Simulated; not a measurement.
**Si (Fd-3m): V_i (tetrahedral), q = 0**

How does the lattice of Si (Fd-3m) respond to V_i (tetrahedral) at charge 0, and which states lie at the filling edge? The model is a cell of 64 host atoms with 1 V put in.

Main program and level: unnamed code; plane-wave PAW DFT, PBE; relaxation and single points of a defect supercell.

**1. The structure**

The cell holds 65 atoms: 64 Si and 1 V. Cell: a = 10.940 Å, b = 10.940 Å, c = 10.940 Å, α = 90.0°, β = 90.0°, γ = 90.0°. It derives from Si (space group Fd-3m). Nearest the centre at fractional (0.500, 0.500, 0.750): V65 at 0.00 Å, Si31 at 2.37 Å, Si46 at 2.37 Å, Si61 at 2.37 Å, Si16 at 2.37 Å, Si49 at 2.73 Å, Si27 at 2.73 Å, Si42 at 2.73 Å.

Known beforehand: the electronic dielectric constant, 12.98, and the static one, 12.98, computed on the host (DFPT, PBE).

The cell's shortest repeat is 10.9 Å.

The run is spin-polarised, with the moment locked to 1 μB.

**2. Geometry, PBE**

Each atom starts 0.05 Å or so off its site in a random direction: a symmetric start keeps its symmetry, and would miss off-centre moves and Jahn–Teller distortions. Forces are taken at the zone centre alone. The electron count is odd, so at least one spin is unpaired; this run locks the moment at 1 μB.

The input, q0_M1.relax_smeared/input.yaml:

```yaml
crystal:
  lattice:
    - [10.93956825, 0.0, 0.0]
    - [0.0, 10.93956825, 0.0]
    - [0.0, 0.0, 10.93956825]
  atoms:
    - { symbol: Si, position: [0.0, 0.0, 0.0] }
    - { symbol: Si, position: [0.0, 0.25, 0.25] }
    - { symbol: Si, position: [0.25, 0.0, 0.25] }
    - { symbol: Si, position: [0.25, 0.25, 0.0] }
    - { symbol: Si, position: [0.125, 0.125, 0.125] }
    - { symbol: Si, position: [0.125, 0.375, 0.375] }
    - { symbol: Si, position: [0.375, 0.125, 0.375] }
    - { symbol: Si, position: [0.375, 0.375, 0.125] }
    - { symbol: Si, position: [0.0, 0.0, 0.5] }
    - { symbol: Si, position: [0.0, 0.25, 0.75] }
    - { symbol: Si, position: [0.25, 0.0, 0.75] }
    - { symbol: Si, position: [0.25, 0.25, 0.5] }
    - { symbol: Si, position: [0.125, 0.125, 0.625] }
    - { symbol: Si, position: [0.125, 0.375, 0.875] }
    - { symbol: Si, position: [0.375, 0.125, 0.875] }
    - { symbol: Si, position: [0.375, 0.375, 0.625] }
    - { symbol: Si, position: [0.0, 0.5, 0.0] }
    - { symbol: Si, position: [0.0, 0.75, 0.25] }
    - { symbol: Si, position: [0.25, 0.5, 0.25] }
    - { symbol: Si, position: [0.25, 0.75, 0.0] }
    - { symbol: Si, position: [0.125, 0.625, 0.125] }
    - { symbol: Si, position: [0.125, 0.875, 0.375] }
    - { symbol: Si, position: [0.375, 0.625, 0.375] }
    - { symbol: Si, position: [0.375, 0.875, 0.125] }
    - { symbol: Si, position: [0.0, 0.5, 0.5] }
    - { symbol: Si, position: [0.0, 0.75, 0.75] }
    - { symbol: Si, position: [0.25, 0.5, 0.75] }
    - { symbol: Si, position: [0.25, 0.75, 0.5] }
    - { symbol: Si, position: [0.125, 0.625, 0.625] }
    - { symbol: Si, position: [0.125, 0.875, 0.875] }
    - { symbol: Si, position: [0.375, 0.625, 0.875] }
    - { symbol: Si, position: [0.375, 0.875, 0.625] }
    - { symbol: Si, position: [0.5, 0.0, 0.0] }
    - { symbol: Si, position: [0.5, 0.25, 0.25] }
    - { symbol: Si, position: [0.75, 0.0, 0.25] }
    - { symbol: Si, position: [0.75, 0.25, 0.0] }
    - { symbol: Si, position: [0.625, 0.125, 0.125] }
    - { symbol: Si, position: [0.625, 0.375, 0.375] }
    - { symbol: Si, position: [0.875, 0.125, 0.375] }
    - { symbol: Si, position: [0.875, 0.375, 0.125] }
    - { symbol: Si, position: [0.5, 0.0, 0.5] }
    - { symbol: Si, position: [0.5, 0.25, 0.75] }
    - { symbol: Si, position: [0.75, 0.0, 0.75] }
    - { symbol: Si, position: [0.75, 0.25, 0.5] }
    - { symbol: Si, position: [0.625, 0.125, 0.625] }
    - { symbol: Si, position: [0.625, 0.375, 0.875] }
    - { symbol: Si, position: [0.875, 0.125, 0.875] }
    - { symbol: Si, position: [0.875, 0.375, 0.625] }
    - { symbol: Si, position: [0.5, 0.5, 0.0] }
    - { symbol: Si, position: [0.5, 0.75, 0.25] }
    - { symbol: Si, position: [0.75, 0.5, 0.25] }
    - { symbol: Si, position: [0.75, 0.75, 0.0] }
    - { symbol: Si, position: [0.625, 0.625, 0.125] }
    - { symbol: Si, position: [0.625, 0.875, 0.375] }
    - { symbol: Si, position: [0.875, 0.625, 0.375] }
    - { symbol: Si, position: [0.875, 0.875, 0.125] }
    - { symbol: Si, position: [0.5, 0.5, 0.5] }
    - { symbol: Si, position: [0.5, 0.75, 0.75] }
    - { symbol: Si, position: [0.75, 0.5, 0.75] }
    - { symbol: Si, position: [0.75, 0.75, 0.5] }
    - { symbol: Si, position: [0.625, 0.625, 0.625] }
    - { symbol: Si, position: [0.625, 0.875, 0.875] }
    - { symbol: Si, position: [0.875, 0.625, 0.875] }
    - { symbol: Si, position: [0.875, 0.875, 0.625] }
    - { symbol: V, position: [0.5, 0.5, 0.750332], spin: 1.0 }
  host:
    repeats: [2, 2, 2]
    atoms:
      - { symbol: Si, position: [0.0, 0.0, 0.0] }
      - { symbol: Si, position: [0.0, 0.5, 0.5] }
      # ... 6 more atoms of the perfect host
basis:
  ecutwfc: 420
  xc_grid: 2
hamiltonian:
  xc: pbe
kpoints:
  mp_grid: { grid: [1, 1, 1] }
magnetization:
  spin_polarized: true
  initial_magnetization: 1
  spin_locking: { lock_magnetization: hard }
scf:
  occupations: { method: fermi_dirac, width: 0.01 }
  max_iter: 100
output:
  forces: true
  charged_corrections:
    epsilon: 12.98
    static_epsilon: 12.98
    defect_position: [0.5, 0.5, 0.750332]
relax:
  f_tol: 0.01
  max_steps: 80
  random_displacement: { amplitude: 0.05, seed: 1978 }
checkpoint:
  write: "../q0_M1.relax_smeared.run"
  compress: false
  write_wavefunctions: true
  write_every: 100000
```

Started as:

```
$ dft run input.yaml --threads 4 --pin off --max-ram 9420MiB --backend cpu --events-out ev --progress --plain --runs-dir out
```

Numbers of over 12 decimals in the logs are rounded to 6 here.

Output:

```text
[... repeated set-up lines and file paths are left out, and long positions are rounded to six places ...]
Engine: dft, aarch64-unknown-linux-gnu
Pseudopotentials: kind: paw
Pseudopotential: Si, paw, valence charge 4, recommended cutoff 420 eV (normal), Si.paw
Pseudopotential: V, paw, valence charge 13, recommended cutoff 420 eV (normal), V.paw
Functional definition: PBE
  parameter kappa = 0.804
  parameter beta = 0.066725
  exchange = pbe_x(kappa = kappa, mu = beta*pi^2/3)
  correlation = pbe_c(beta = beta)
Crystal: 65 atoms, lattice volume = 1309.184 Å³
Basis set: ecut = 420 eV, 25677 PW (Γ), exchange–correlation on 150×150×150 points (8 copies of the dense FFT grid, shifted against one another)
Bands: 200, of which v1, the nominal top of the filled ones, is band 135 counted from 1 (134 counted from 0)
Symmetry: 1 space group operations
k-points: 1
Non-local potential: Si, projectors of the file, l = 0: 2, l = 1: 2, l = 2: 2
Non-local potential: V, projectors of the file, l = 0: 3, l = 1: 2, l = 2: 3, l = 3: 1
PAW form: soft (Blöchl's): semilocal exchange-correlation on the pseudo side does not see the compensation charge
PAW one-centre angular grid: Si, 110 points (default); XC on 64 Gauss nodes
PAW one-centre angular grid: V, 590 points (default); XC on 64 Gauss nodes
Initial density: superposition of atomic densities (chi_scale 0.1, normalization cell)
Starting moments: Σ|m| = 1 μB on 1 of 65 sites
Initial wavefunctions: pseudopotential atomic-orbital guess
Functional: x = pbe(κ = 0.804, μ = 0.219515), c = pbe(β = 0.066725)
SCF iter   1: F=—  HF=-43601.102877 eV  |F-HF|=—  |Δ(HF+E_count)|=         —  Δρ=2.37e-2 (↑2.37e-2 ↓2.32e-2)  dr2=2.73e1  dr2_m=5.05e-2  M=1.000 μB ∫|m|=1.320 μB  β_m=0.30  ethr=3.10e-3  ⟨swp⟩=6.0  Hψ=1797  notcnv=0  defer=83
preconditioner: auto → Kerker (q_TF=auto, 2.096 Å⁻¹)  [metal: Δε(μ)=0.013 eV  Ē_g=7.965 eV  σ=0.010 eV  W_gap=0.30  n_scr=202 (ndim 8)  ℏωp=16.6 eV  f_vac=0.000  D(μ)=56.53/eV (n_scr^D=460)]
spin=Collinear: Kerker preconditioning applied to the charge; magnetization (m = ρ↑ − ρ↓) channel mixes plain (no charge-response kernel on spin).
SCF iter   2: F=—  HF=-43598.738109 eV  |F-HF|=—  |Δ(HF+E_count)|=    2.36e0  Δρ=1.80e-2 (↑1.80e-2 ↓1.80e-2)  dr2=1.77e1  dr2_m=2.63e-2  M=1.000 μB ∫|m|=1.372 μB  β_m=0.65  ethr=3.10e-3  ⟨swp⟩=2.0  Hψ=464  notcnv=0  defer=93
SCF iter   3: F=—  HF=-43595.798753 eV  |F-HF|=—  |Δ(HF+E_count)|=    2.94e0  Δρ=6.30e-3 (↑6.30e-3 ↓4.23e-3)  dr2=1.58e0  dr2_m=2.11e-2  M=1.000 μB ∫|m|=1.486 μB  β_m=0.59  ethr=3.10e-3  ⟨swp⟩=3.0  Hψ=704  notcnv=0  defer=112
SCF iter   4: F=—  HF=-43595.694783 eV  |F-HF|=—  |Δ(HF+E_count)|=   1.04e-1  Δρ=2.20e-3 (↑2.20e-3 ↓1.79e-3)  dr2=4.22e-1  dr2_m=8.59e-3  M=1.000 μB ∫|m|=1.471 μB  β_m=0.79  ethr=5.87e-4  ⟨swp⟩=2.0  Hψ=748  notcnv=0  defer=112
SCF iter   5: F=—  HF=-43595.879393 eV  |F-HF|=—  |Δ(HF+E_count)|=   1.85e-1  Δρ=1.10e-3 (↑1.10e-3 ↓5.24e-4)  dr2=6.68e-2  dr2_m=1.78e-3  M=1.000 μB ∫|m|=1.364 μB  β_m=0.90  ethr=1.57e-4  ⟨swp⟩=2.0  Hψ=686  notcnv=0  defer=112
SCF iter   6: F=—  HF=-43595.899136 eV  |F-HF|=—  |Δ(HF+E_count)|=         —  Δρ=8.22e-4 (↑8.09e-4 ↓8.22e-4)  dr2=4.37e-3  dr2_m=7.51e-3  M=1.000 μB ∫|m|=1.255 μB  β_m=0.90  ethr=2.48e-5  ⟨swp⟩=2.5  Hψ=568  notcnv=0  defer=112
SCF iter   7: F=—  HF=-43595.900560 eV  |F-HF|=—  |Δ(HF+E_count)|=   1.42e-3  Δρ=5.56e-4 (↑6.78e-5 ↓5.56e-4)  dr2=8.28e-3  dr2_m=9.60e-4  M=1.000 μB ∫|m|=1.217 μB  β_m=0.95  ethr=1.62e-6  ⟨swp⟩=2.5  Hψ=693  notcnv=0  defer=112
SCF iter   8: F=—  HF=-43595.901940 eV  |F-HF|=—  |Δ(HF+E_count)|=   1.38e-3  Δρ=1.08e-4 (↑8.26e-5 ↓1.08e-4)  dr2=1.15e-3  dr2_m=9.02e-6  M=1.000 μB ∫|m|=1.196 μB  β_m=0.97  ethr=1.62e-6  ⟨swp⟩=2.0  Hψ=686  notcnv=0  defer=112
SCF iter   9: F=—  HF=-43595.902007 eV  |F-HF|=—  |Δ(HF+E_count)|=   6.73e-5  Δρ=5.35e-5 (↑5.35e-5 ↓4.63e-5)  dr2=2.44e-4  dr2_m=2.21e-6  M=1.000 μB ∫|m|=1.194 μB  β_m=0.99  ethr=4.29e-7  ⟨swp⟩=2.0  Hψ=670  notcnv=0  defer=112
SCF iter  10: F=—  HF=-43595.902043 eV  |F-HF|=—  |Δ(HF+E_count)|=   3.59e-5  Δρ=1.96e-5 (↑8.92e-6 ↓1.96e-5)  dr2=1.99e-5  dr2_m=1.72e-6  M=1.000 μB ∫|m|=1.194 μB  β_m=0.99  ethr=9.09e-8  ⟨swp⟩=2.0  Hψ=670  notcnv=0  defer=112
SCF iter  11: F=—  HF=-43595.902045 eV  |F-HF|=—  |Δ(HF+E_count)|=   2.39e-6  Δρ=6.31e-6 (↑3.26e-6 ↓6.31e-6)  dr2=1.64e-6  dr2_m=1.91e-7  M=1.000 μB ∫|m|=1.193 μB  β_m=1.00  ethr=7.41e-9  ⟨swp⟩=2.0  Hψ=669  notcnv=0  defer=112
SCF iter  12: F=—  HF=-43595.902046 eV  |F-HF|=—  |Δ(HF+E_count)|=   3.26e-7  Δρ=2.50e-6 (↑1.48e-6 ↓2.50e-6)  dr2=2.68e-7  dr2_m=1.82e-8  M=1.000 μB ∫|m|=1.193 μB  β_m=0.98  ethr=6.09e-10  ⟨swp⟩=2.0  Hψ=670  notcnv=0  defer=112
SCF iter  13: F=-43595.902045 eV  HF=-43595.902046 eV  |F-HF|=2.68e-7  |Δ(HF+E_count)|=   4.71e-8  Δρ=2.06e-6 (↑1.40e-6 ↓2.06e-6)  dr2=2.90e-7  dr2_m=2.70e-9  M=1.000 μB ∫|m|=1.193 μB  ethr=9.95e-11  ⟨swp⟩=1.0  Hψ=1078  notcnv=0
SCF 1 converged in 13 iterations: F = -43595.902045 eV  dr2 = 2.90e-7
  greatest PAW one-centre occupation: 0.999 electrons in one spin orbital (limit 2), on the V atom at site 64 (counted from 0), in its partial waves of l = 0
relax step   1: F+E_penalty+E_count = -43595.90204532 eV  Δ(F+E_penalty+E_count) = +0.000e0 eV  max|allowed force component| = 1.096e0 eV/Å  Δτ_max = 0.0000 Å  (13 SCF iters, dr2 threshold 2.50e-6 eV, accepted)
[... the SCF cycles and remarks between the steps are left out from here to the last step ...]
relax step   2: F+E_penalty+E_count = -43596.81700399 eV  Δ(F+E_penalty+E_count) = -9.150e-1 eV  max|allowed force component| = 3.531e-1 eV/Å  Δτ_max = 0.0901 Å  (8 SCF iters, dr2 threshold 7.51e-5 eV, accepted)
relax step   3: F+E_penalty+E_count = -43596.79635624 eV  Δ(F+E_penalty+E_count) = +2.065e-2 eV  max|allowed force component| = 7.388e-1 eV/Å  Δτ_max = 0.1228 Å  (8 SCF iters, dr2 threshold 7.79e-6 eV, rejected (line search))
relax step   4: F+E_penalty+E_count = -43596.91113491 eV  Δ(F+E_penalty+E_count) = -9.413e-2 eV  max|allowed force component| = 7.104e-2 eV/Å  Δτ_max = 0.0453 Å  (9 SCF iters, accepted)
relax step   5: F+E_penalty+E_count = -43596.86169079 eV  Δ(F+E_penalty+E_count) = +4.944e-2 eV  max|allowed force component| = 2.874e-1 eV/Å  Δτ_max = 0.0695 Å  (9 SCF iters, dr2 threshold 3.15e-7 eV, rejected (line search))
relax step   6: F+E_penalty+E_count = -43596.91637557 eV  Δ(F+E_penalty+E_count) = -5.241e-3 eV  max|allowed force component| = 3.863e-2 eV/Å  Δτ_max = 0.0126 Å  (9 SCF iters, accepted)
relax step   7: F+E_penalty+E_count = -43596.91229202 eV  Δ(F+E_penalty+E_count) = +4.084e-3 eV  max|allowed force component| = 8.924e-2 eV/Å  Δτ_max = 0.0388 Å  (9 SCF iters, rejected (line search))
relax step   8: F+E_penalty+E_count = -43596.92020783 eV  Δ(F+E_penalty+E_count) = -3.832e-3 eV  max|allowed force component| = 2.531e-2 eV/Å  Δτ_max = 0.0137 Å  (9 SCF iters, accepted)
relax step   9: F+E_penalty+E_count = -43596.91843356 eV  Δ(F+E_penalty+E_count) = +1.774e-3 eV  max|allowed force component| = 4.868e-2 eV/Å  Δτ_max = 0.0244 Å  (8 SCF iters, dr2 threshold 1.89e-7 eV, rejected (line search))
relax step  10: F+E_penalty+E_count = -43596.92156089 eV  Δ(F+E_penalty+E_count) = -1.353e-3 eV  max|allowed force component| = 9.689e-3 eV/Å  Δτ_max = 0.0090 Å  (8 SCF iters, accepted)
SCF iter   1: F=—  HF=-43596.922351 eV  |F-HF|=—  |Δ(HF+E_count)|=         —  Δρ=1.34e-4 (↑1.04e-4 ↓1.34e-4)  dr2=5.46e-4  dr2_m=3.49e-5  M=1.000 μB ∫|m|=1.340 μB  β_m=0.65  ethr=1.85e-6  ⟨swp⟩=5.0  Hψ=949  notcnv=0  defer=112
SCF iter   2: F=—  HF=-43596.921599 eV  |F-HF|=—  |Δ(HF+E_count)|=   7.51e-4  Δρ=6.27e-5 (↑4.28e-5 ↓6.27e-5)  dr2=7.51e-5  dr2_m=8.96e-6  M=1.000 μB ∫|m|=1.340 μB  β_m=0.65  ethr=2.03e-7  ⟨swp⟩=1.5  Hψ=528  notcnv=0  defer=112
SCF iter   3: F=—  HF=-43596.921611 eV  |F-HF|=—  |Δ(HF+E_count)|=   1.18e-5  Δρ=1.97e-5 (↑9.92e-6 ↓1.97e-5)  dr2=5.06e-6  dr2_m=1.48e-6  M=1.000 μB ∫|m|=1.340 μB  β_m=0.77  ethr=2.79e-8  ⟨swp⟩=2.0  Hψ=668  notcnv=0  defer=112
SCF iter   4: F=—  HF=-43596.921615 eV  |F-HF|=—  |Δ(HF+E_count)|=   3.42e-6  Δρ=6.62e-6 (↑3.41e-6 ↓6.62e-6)  dr2=4.43e-7  dr2_m=2.47e-7  M=1.000 μB ∫|m|=1.340 μB  β_m=0.88  ethr=1.88e-9  ⟨swp⟩=2.0  Hψ=669  notcnv=0  defer=112
SCF iter   5: F=—  HF=-43596.921615 eV  |F-HF|=—  |Δ(HF+E_count)|=   6.41e-7  Δρ=1.88e-6 (↑1.50e-6 ↓1.88e-6)  dr2=9.61e-8  dr2_m=2.09e-8  M=1.000 μB ∫|m|=1.340 μB  β_m=0.94  ethr=1.65e-10  ⟨swp⟩=3.0  Hψ=679  notcnv=0  defer=112
iter 6 did not close the SCF: its close was put off for a magnetic moment that had not settled (scf_convergence_deferred on its scf_iter line)
SCF iter   6: F=-43596.921615 eV  HF=-43596.921615 eV  |F-HF|=2.52e-8  |Δ(HF+E_count)|=   6.45e-8  Δρ=7.93e-7 (↑7.93e-7 ↓6.79e-7)  dr2=2.98e-8  dr2_m=8.43e-10  M=1.000 μB ∫|m|=1.340 μB  β_m=0.88  ethr=3.57e-11  ⟨swp⟩=3.0  Hψ=1305  notcnv=0
SCF iter   7: F=-43596.921615 eV  HF=-43596.921615 eV  |F-HF|=2.11e-8  |Δ(HF+E_count)|=  5.24e-10  Δρ=4.86e-7 (↑4.86e-7 ↓4.55e-7)  dr2=2.28e-8  dr2_m=6.41e-11  M=1.000 μB ∫|m|=1.340 μB  ethr=1.11e-11  ⟨swp⟩=2.0  Hψ=1148  notcnv=0
SCF 11 converged in 7 iterations: F = -43596.921615 eV  dr2 = 2.28e-8
relax step  11: F+E_penalty+E_count = -43596.92161530 eV  Δ(F+E_penalty+E_count) = -5.442e-5 eV  max|allowed force component| = 6.644e-3 eV/Å  Δτ_max = 0.0049 Å  (7 SCF iters, accepted)
NSCF: frozen V_eff on 1 k-points
the band table was solved once a step of the walk had ended and its energy, with any forces and stress, was formed, with the checks that follow a solve (2197 applications of the Hamiltonian). They found nothing against the state; [...]
SCF converged after 7 iterations
Stability checked in part: among states of this total moment the steps that led to this state did not find it unstable. No probe was made; neither looks for a lower state of another moment (fixed_total_moment; see scf.lower_state_search)
Magnetization: 1.0000 μB (135.0000 up, 134.0000 down)
Absolute magnetization: 1.3470 μB (∫|ρ↑−ρ↓|, with the PAW one-centre terms)
Spin contamination: 0.0157 ħ² per cell (⟨S²⟩ above its minimum at these occupations)
Per-site moments (μB) at R_I (Å): [(0.00139037, 0.976931), (0.0051633, 0.976934), (0.00516822, 0.976959), [... 62 left out ...]
Free energy (F): -43596.921615 eV
Harris-Foulkes:  -43596.921615 eV  (|F-HF|=2.11e-8)
Internal energy: -43596.921564 eV  (E = F + TS)
E sigma→0 (E₀):  -43596.921589 eV
Entropy (-TS):   -0.000052 eV (-0.001 meV/atom)
Fermi energy:    6.496146 (↑ 6.618779, ↓ 6.491283) eV
--- Per-component energies (eV) ---
  E_band       = 33.539865
  E_kinetic    = 2925.631497
  E_local      = -4337.449631  (includes V_loc(G=0)·N_el)
  E_nonlocal   = 1607.583925
  E_hartree    = 1675.386848
  E_xc         = -3657.171299
  E_vxc        = -3150.859376  (∫ρ·V_xc dr)
  E_paw        = -33935.070879  (= ΣΔE_a)
  E_vpaw       = -362.150870  (= ΣTr[D̂ρ^β])
  E_aug_tail   = 0.000660  (compensation charges beyond the density's cutoff)
  E_ewald      = -7875.832683
  E_smearing   = -0.000052  (= −TS)
  E_closure    = -0.000000  (closes the sum)
  Σ components = -43596.921615   (vs F -43596.921615, Δ=0.00e0)
--- Forces (eV/Å), atoms counted from 1 ---
  atom   1  Si     0.00375768     0.00120786    -0.00127857
  atom   2  Si    -0.00124254     0.00148271    -0.00348187
  [... 13 atoms left out ...]
  atom  16  Si    -0.00182511    -0.00075094     0.00324539
  [... 10 atoms left out ...]
  atom  27  Si    -0.00503189     0.00238897     0.00129618
  [... 3 atoms left out ...]
  atom  31  Si    -0.00483937    -0.00038610     0.00150255
  [... 10 atoms left out ...]
  atom  42  Si     0.00223111    -0.00483662     0.00051506
  [... 3 atoms left out ...]
  atom  46  Si    -0.00021831    -0.00391194     0.00170510
  [... 2 atoms left out ...]
  atom  49  Si     0.00033722     0.00056267     0.00025784
  [... 8 atoms left out ...]
  atom  58  Si     0.00147282    -0.00194656    -0.00167321
  atom  59  Si    -0.00234068     0.00124442    -0.00174412
  [... 1 atom left out ...]
  atom  61  Si     0.00213571     0.00340201    -0.00106166
  [... 3 atoms left out ...]
  atom  65  V      0.00590052     0.00664416    -0.00078544
  max |Σ_I F_I| component: 2.51e-6 eV/Å
--- Band table (eV) ---
  k-point 0 ↑: bands = ["-57.6503", "-31.6695", "-31.5194", "-31.5166", [... 192 left out ...] "10.9249", "10.9464", "10.9536", "10.9538"]
  k-point 0 ↓: bands = ["-57.3206", "-31.2506", "-31.2499", "-31.2265", [... 192 left out ...] "10.9370", "10.9500", "10.9625", "10.9626"]
--- Relaxed structure (11 steps of the walk, 7 accepted, 0 SCFs on fresh bases) ---
  F+E_penalty+E_count = -43596.92161530 eV   max|allowed force component| = 6.644e-3 eV/Å
  atoms:
    - { symbol: Si, position: [0.000280, 0.000225, -0.000459] }
    - { symbol: Si, position: [-0.000481, 0.250567, 0.248303] }
    [... 13 atoms left out ...]
    - { symbol: Si, position: [0.370590, 0.370474, 0.619258] }
    [... 10 atoms left out ...]
    - { symbol: Si, position: [0.251065, 0.499065, 0.747949] }
    [... 3 atoms left out ...]
    - { symbol: Si, position: [0.376144, 0.629079, 0.877920] }
    [... 10 atoms left out ...]
    - { symbol: Si, position: [0.499152, 0.250956, 0.747971] }
    [... 3 atoms left out ...]
    - { symbol: Si, position: [0.629168, 0.376037, 0.877918] }
    [... 2 atoms left out ...]
    - { symbol: Si, position: [0.500478, 0.500381, 0.004088] }
    [... 8 atoms left out ...]
    - { symbol: Si, position: [0.500440, 0.755250, 0.749301] }
    - { symbol: Si, position: [0.755348, 0.500346, 0.749305] }
    [... 1 atom left out ...]
    - { symbol: Si, position: [0.629032, 0.628922, 0.624924] }
    [... 3 atoms left out ...]
    - { symbol: V, position: [0.499810, 0.499710, 0.748686] }
```

Run time: 2.4 min. Hardware: 4 threads of Arm Neoverse V2, shared host; peak memory 1.8 GiB.

Step by step:

```csv
step,energy less that of the first step (eV),largest force component (eV/Å)
1,0.0000,1.0965
2,-0.9150,0.3531
3,-0.8943,0.7388
4,-1.0091,0.0710
5,-0.9596,0.2874
6,-1.0143,0.0386
7,-1.0102,0.0892
8,-1.0182,0.0253
9,-1.0164,0.0487
10,-1.0195,0.0097
11,-1.0196,0.0066
```

Relaxation steps 3, 5, 7, 9 were tried and not accepted.

The atoms that moved most (Å, from the sites as typed, ahead of the random displacement, the mean shift of all atoms taken out):

```
atom      dx      dy      dz  length
Si16  -0.053  -0.054  -0.055   0.093
Si12  -0.047  -0.047  -0.046   0.081
Si31   0.007   0.040   0.040   0.057
Si46   0.040   0.007   0.040   0.057
Si61   0.039   0.039   0.007   0.055
Si59   0.053   0.000   0.001   0.053
Si58   0.000   0.053   0.001   0.053
Si49   0.000   0.000   0.053   0.053
```

The largest force component ends at 0.0066 eV/Å, within the tolerance of 0.01 eV/Å. The energy fell by 1.02 eV, counted from the randomly displaced start.

Neighbours of V65 at the end:

```
atom  distance (Å)
Si61         2.414
Si46         2.415
Si31         2.415
Si16         2.450
Si27         2.721
Si42         2.721
Si57         2.724
Si49         2.794
Si59         2.795
Si58         2.796
```

[end of part 1 of 2]

[Logs are printed without paths, hosts, clocks, repeated set-up lines and the standing remarks that a program may print on its own settings, such as how far it seeks lower states.]

[Hosts, paths, dates, database ids (printed as entryN), source tags and the programs' standing remarks are cut or masked in the printed files.]

[A defect's name tells the site on which it was built; relaxed atoms can leave that site.]

[For some hosts the program warned that the k-mesh of the response run may be too coarse for force constants and the static dielectric constant; such warnings are not shown here.]
